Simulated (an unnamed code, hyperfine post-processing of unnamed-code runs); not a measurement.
# Where the muon stops in LuBrO, part 2 of 2

Wanted: stable muon positions in LuBrO, their energies and their couplings to electrons and nuclei. The muon is a hydrogen atom in the runs.

unnamed code; PBE.

So far. Step 3 (Start at (-0.005, -0.008, 0.002), neutral cell): Nearest to the muon at the end: Br 2.42 Å, Br 2.43 Å, Br 2.44 Å, Br 2.45 Å, Lu 3.58 Å, Lu 3.59 Å. The cell's moment is 1.00 μB; no contact coupling was obtained. Step 4 (Start at (0.742, 0.991, -0.004), cell charge +1): Nearest to the muon at the end: Br 1.70 Å, Br 1.70 Å, Lu 3.33 Å, Lu 3.33 Å, Br 3.40 Å, Br 3.40 Å. The second moment of the nuclear dipoles gives a zero-field width Δ of 0.296 μs⁻¹.

## Step 5: Start at (0.629, 0.879, 0.000), neutral cell

Level of this step: DFT, PBE, plane-wave PAW, PAW set soft_1, collinear spin, scalar-relativistic (unnamed code).

The electron is added to the relaxed positive state, to see whether it binds there.

Input file input.yaml:

```yaml
crystal:
  lattice:
    - [0.0, -7.5292, 0.0]
    - [-7.5292, 0.0, 0.0]
    - [-3.7646, -3.7646, -8.354]
  atoms:
    - { symbol: Lu, position: [0.8244052465, 0.5673811264, 0.3676542781] }
    - { symbol: Lu, position: [0.318436803, 0.568379951, 0.3629527306] }
    - { symbol: Lu, position: [0.8247966519, 0.0747860367, 0.3722673705] }
    - { symbol: Lu, position: [0.317446519, 0.0743836067, 0.3676769803] }
    - { symbol: Lu, position: [0.4349093393, 0.684857533, 0.6274594827] }
    - { symbol: Lu, position: [0.9419793424, 0.6851613955, 0.6321908106] }
    - { symbol: Lu, position: [0.4352063424, 0.1919182228, 0.6321998781] }
    - { symbol: Lu, position: [0.9409022719, 0.1908772008, 0.6370811548] }
    - { symbol: Br, position: [0.6606306915, 0.9105187513, 0.1505089972] }
    - { symbol: Br, position: [0.155233114, 0.9253617955, 0.1695598294] }
    - { symbol: Br, position: [0.6753375256, 0.4052222469, 0.1695879474] }
    - { symbol: Br, position: [0.1717067495, 0.4217425766, 0.1709651144] }
    - { symbol: Br, position: [0.584082165, 0.3534783682, 0.8301762159] }
    - { symbol: Br, position: [0.0879352766, 0.3379304607, 0.828658234] }
    - { symbol: Br, position: [0.5981578602, 0.8481331153, 0.848054171] }
    - { symbol: Br, position: [0.1034411368, 0.834028889, 0.8301533585] }
    - { symbol: O, position: [0.5071986945, 0.507572466, 0.4917425822] }
    - { symbol: O, position: [0.0051238438, 0.5042563151, 0.499987609] }
    - { symbol: O, position: [0.5060269326, 0.003524292, 0.4997843701] }
    - { symbol: O, position: [0.0019015162, 0.002339669, 0.5080148849] }
    - { symbol: O, position: [0.7535889421, 0.7559843347, 0.4997619416] }
    - { symbol: O, position: [0.2576570107, 0.7571340745, 0.4917364476] }
    - { symbol: O, position: [0.7524310351, 0.2518480098, 0.5079895476] }
    - { symbol: O, position: [0.2542628138, 0.2550876906, 0.5000019254] }
    - { symbol: H, position: [0.6289321757, 0.8787818719, -0.000315862], spin: 0.8 }
magnetization:
  spin_polarized: true
kpoints:
  mp_grid: { grid: [2, 2, 2] }
scf:
  lower_state_search: "off"
  occupations: { method: fermi_dirac, width: 0.02 }
hamiltonian:
  xc: pbe
  pseudopotentials: { kind: paw, paw: { folder: soft_1 } }
output:
  forces: true
# [... lines on directions and stored grids left out ...]
relax:
  f_tol: 0.03
  max_steps: 35
```

Run with:

```
$ dft run input.yaml --threads 4 --pin off --max-ram 8192MiB --backend cpu --events-out ev --progress --plain --runs-dir out
```

Numbers of over 12 decimals in the logs are rounded to 6 here.

Log:

```text
[...]
Crystal: 25 atoms, lattice volume = 473.579 Å³
Basis set: ecut = 420 eV, 9259 PW (Γ), exchange–correlation on 108×108×144 points (8 copies of the dense FFT grid, shifted against one another)
Bands: 184, of which v1, the nominal top of the filled ones, is band 153 counted from 1 (152 counted from 0)
Symmetry: 1 space group operations
[...]
k-points: 8
[...]
Starting moments: Σ|m| = 0.8 μB on 1 of 25 sites
[...]
SCF iter   1: F=—  HF=-144754.200676 eV  |F-HF|=—  |Δ(HF+E_count)|=         —  Δρ=4.48e-2 (↑4.48e-2 ↓4.36e-2)  dr2=1.13e2  dr2_m=1.84e-1  M=0.023 μB ∫|m|=0.274 μB  β_m=0.30  ethr=3.10e-3  ⟨swp⟩=6.5  Hψ=12976  notcnv=0  defer=8
[...]
- { symbol: Lu, position: [0.946831, 0.196789, 0.628689] }
    - { symbol: Br, position: [0.681566, 0.931528, 0.166563] }
    - { symbol: Br, position: [0.170998, 0.931743, 0.166536] }
    - { symbol: Br, position: [0.681778, 0.420963, 0.166531] }
    - { symbol: Br, position: [0.170976, 0.420929, 0.166548] }
    - { symbol: Br, position: [0.595987, 0.345972, 0.827321] }
    - { symbol: Br, position: [0.096892, 0.346852, 0.825188] }
    - { symbol: Br, position: [0.596181, 0.846139, 0.827187] }
    - { symbol: Br, position: [0.096019, 0.845948, 0.827320] }
    - { symbol: O, position: [0.512372, 0.512366, 0.494406] }
    - { symbol: O, position: [0.012441, 0.512400, 0.494389] }
    - { symbol: O, position: [0.510097, 0.010350, 0.498471] }
    - { symbol: O, position: [0.010768, 0.010388, 0.498437] }
    - { symbol: O, position: [0.760392, 0.760054, 0.498471] }
    - { symbol: O, position: [0.262410, 0.762331, 0.494405] }
    - { symbol: O, position: [0.760429, 0.260725, 0.498438] }
    - { symbol: O, position: [0.262442, 0.262399, 0.494390] }
    - { symbol: H, position: [0.464252, 0.714209, 0.088631] }
[key lines of the parts left out:]
SCF converged after 8 iterations
Magnetization: 1.0000 μB (153.0000 up, 152.0000 down)
Free energy (F): -144731.190340 eV
Fermi energy:    9.786665 eV
```

Run time: 8.4 min. Hardware: 4 threads of Arm Neoverse V1, shared host; peak memory 2.6 GiB; 33 min of CPU time.

Step by step:

```tsv
step	energy less that of the first step (eV)	largest force component (eV/Å)
1	0.0000	0.7805
2	-0.3248	0.8353
3	-0.7177	0.3731
4	-0.8234	0.3004
5	-0.8954	0.3682
6	-0.9844	0.4541
7	-1.0981	0.4638
8	-1.2171	0.4036
9	-1.3301	0.1898
10	-1.3977	0.0965
11	-1.4285	0.0522
12	-1.4394	0.0282
13	-1.4396	0.0297
```

The atoms that moved most (Å):

```tsv
atom	dx	dy	dz	length
H25	0.904	0.905	-0.743	1.480
Br9	-0.219	-0.218	-0.134	0.337
Br15	0.094	0.093	0.174	0.219
Br10	-0.037	-0.107	0.025	0.116
Br11	-0.107	-0.037	0.026	0.116
Lu2	-0.073	-0.073	0.036	0.110
Br13	0.067	-0.079	0.024	0.106
Br16	-0.079	0.067	0.024	0.106
```

The relaxed structure:

```
Lu Br O H
1.0
     0.00000   -7.52920    0.00000
    -7.52920    0.00000    0.00000
    -3.76460   -3.76460   -8.35400
Lu Br O H
8 8 8 1
Direct
  0.82836 0.57834 0.36255
  0.33029 0.58025 0.35868
  0.82764 0.07760 0.36398
  0.32838 0.07831 0.36255
  0.44371 0.69367 0.62874
  0.94681 0.69367 0.62872
  0.44372 0.19676 0.62872
  0.94683 0.19679 0.62869
  0.68157 0.93153 0.16656
  0.17100 0.93174 0.16654
  0.68178 0.42096 0.16653
  0.17098 0.42093 0.16655
  0.59599 0.34597 0.82732
  0.09689 0.34685 0.82519
  0.59618 0.84614 0.82719
  0.09602 0.84595 0.82732
  0.51237 0.51237 0.49441
  0.01244 0.51240 0.49439
  0.51010 0.01035 0.49847
  0.01077 0.01039 0.49844
  0.76039 0.76005 0.49847
  0.26241 0.76233 0.49440
  0.76043 0.26073 0.49844
  0.26244 0.26240 0.49439
  0.46425 0.71421 0.08863
```

Nearest to the muon at the end: Br 2.18 Å, Lu 2.26 Å, Br 2.79 Å, Br 2.80 Å, Br 2.80 Å, Br 2.81 Å. The cell's moment is 1.00 μB; no contact coupling was obtained.

## Step 6: The sites together

```tsv
start	cell charge	energy above the lowest of this charge (eV)	nearest atoms (Å)	A_iso (MHz)	Δ (μs⁻¹)
1	+1	0.00	Br 1.70, Br 1.70	-	0.296
1	0	0.53	Br 2.42, Br 2.43	-	-
2	+1	0.00	Br 1.70, Br 1.70	-	0.296
2	0	0.00	Br 2.18, Lu 2.26	-	-
```

## Step 7: Results

```yaml
lowest_site_found_positive_muon: Br 1.70, Br 1.70 Å; Δ 0.296 μs⁻¹
lowest_site_found_neutral_cell: Br 2.18, Lu 2.26 Å; no coupling read
```

In words: The positive muon sits between Br and Br, at 1.70 and 1.70 Å. In zero field the polarisation of the positive muon would relax on a scale of 1/Δ = 3.4 μs. Two starts end with the same nearest neighbours, probably on sites alike in the crystal; the cell's shape and the force tolerance can still part their energies a little. Only a few starting points were tried, so a lower site may exist. The muon is held at rest: its zero-point motion, several tenths of an eV, can reorder sites and changes contact couplings. A charged cell sits in a uniform background, and the muon's images lie only 7.5 Å apart, which can shift site energies by tenths of an eV. Semilocal functionals tend to spread the electron of a neutral centre too far.

[Logs are printed without paths, hosts, clocks, repeated set-up lines and the standing remarks that a program may print on its own settings, such as how far it seeks lower states.]

[Hosts, paths, dates, database ids (printed as entryN), source tags and the programs' standing remarks are cut or masked in the printed files.]
